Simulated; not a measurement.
# Direct or indirect: HfS2 (P-3m1)

```cif
data_structure
_symmetry_space_group_name_H-M 'P-3m1'
_symmetry_Int_Tables_number 164
_cell_length_a 3.6397
_cell_length_b 3.6397
_cell_length_c 6.0556
_cell_angle_alpha 90.000
_cell_angle_beta 90.000
_cell_angle_gamma 120.000
_cell_volume 69.47
loop_
_atom_site_label
_atom_site_type_symbol
_atom_site_symmetry_multiplicity
_atom_site_Wyckoff_symbol
_atom_site_fract_x
_atom_site_fract_y
_atom_site_fract_z
_atom_site_occupancy
Hf1 Hf 1 a 0.00000 0.00000 0.00000 1
S1 S 2 d 0.33333 0.66667 0.23605 1
```

Method: PBE, independent particles, without spin-orbit coupling, line width 0.1 eV (Gaussian). The band structure gives a fundamental gap of 1.18 eV. The spectrum of vertical transitions near the edge:

```json
{"E (eV)": "0.72", "Im ε, E ∥ xy": "0.00", "Im ε, E ∥ z": "0.00"}
{"E (eV)": "0.84", "Im ε, E ∥ xy": "0.00", "Im ε, E ∥ z": "0.00"}
{"E (eV)": "0.96", "Im ε, E ∥ xy": "0.00", "Im ε, E ∥ z": "0.00"}
{"E (eV)": "1.08", "Im ε, E ∥ xy": "0.00", "Im ε, E ∥ z": "0.00"}
{"E (eV)": "1.20", "Im ε, E ∥ xy": "0.00", "Im ε, E ∥ z": "0.00"}
{"E (eV)": "1.32", "Im ε, E ∥ xy": "0.00", "Im ε, E ∥ z": "0.00"}
{"E (eV)": "1.44", "Im ε, E ∥ xy": "0.00", "Im ε, E ∥ z": "0.00"}
{"E (eV)": "1.56", "Im ε, E ∥ xy": "0.00", "Im ε, E ∥ z": "0.00"}
{"E (eV)": "1.68", "Im ε, E ∥ xy": "0.00", "Im ε, E ∥ z": "0.00"}
{"E (eV)": "1.80", "Im ε, E ∥ xy": "0.03", "Im ε, E ∥ z": "0.09"}
{"E (eV)": "1.92", "Im ε, E ∥ xy": "0.58", "Im ε, E ∥ z": "1.35"}
{"E (eV)": "2.04", "Im ε, E ∥ xy": "3.03", "Im ε, E ∥ z": "3.87"}
{"E (eV)": "2.16", "Im ε, E ∥ xy": "7.43", "Im ε, E ∥ z": "5.58"}
{"E (eV)": "2.28", "Im ε, E ∥ xy": "11.56", "Im ε, E ∥ z": "5.43"}
{"E (eV)": "2.40", "Im ε, E ∥ xy": "17.31", "Im ε, E ∥ z": "4.92"}
{"E (eV)": "2.52", "Im ε, E ∥ xy": "25.33", "Im ε, E ∥ z": "4.40"}
{"E (eV)": "2.64", "Im ε, E ∥ xy": "28.82", "Im ε, E ∥ z": "3.98"}
{"E (eV)": "2.76", "Im ε, E ∥ xy": "22.90", "Im ε, E ∥ z": "4.02"}
{"E (eV)": "2.88", "Im ε, E ∥ xy": "15.16", "Im ε, E ∥ z": "4.31"}
{"E (eV)": "3.00", "Im ε, E ∥ xy": "11.00", "Im ε, E ∥ z": "4.19"}
{"E (eV)": "3.12", "Im ε, E ∥ xy": "8.76", "Im ε, E ∥ z": "3.89"}
{"E (eV)": "3.24", "Im ε, E ∥ xy": "6.96", "Im ε, E ∥ z": "3.57"}
```

(1) Is the gap direct or indirect, and about where do vertical transitions set in?

## Answers

(1) Indirect, by the band path, whose least direct gap is 1.98 eV. The curves fit this: they stay near zero above 1.18 eV and rise only from about 2.0 eV, though a forbidden direct transition would look alike. Lines are broadened by 0.1 eV, which spreads the edge, and phonons, which would give weak absorption from the fundamental gap up, are left out.

What the underlying runs cost (PBE, HfS2, 3 atoms, k-mesh 7×7×4, cutoff 420 eV), all on 4 threads of Intel Xeon Platinum 8488C (Sapphire Rapids), shared host:

| run | dense mesh | wall time |
| --- | --- | --- |
| SCF and bands | – | 3 s |
| SCF and optical response | 9×9×4 | 47 s |

[Logs are printed without paths, hosts, clocks, repeated set-up lines and the standing remarks that a program may print on its own settings, such as how far it seeks lower states.]
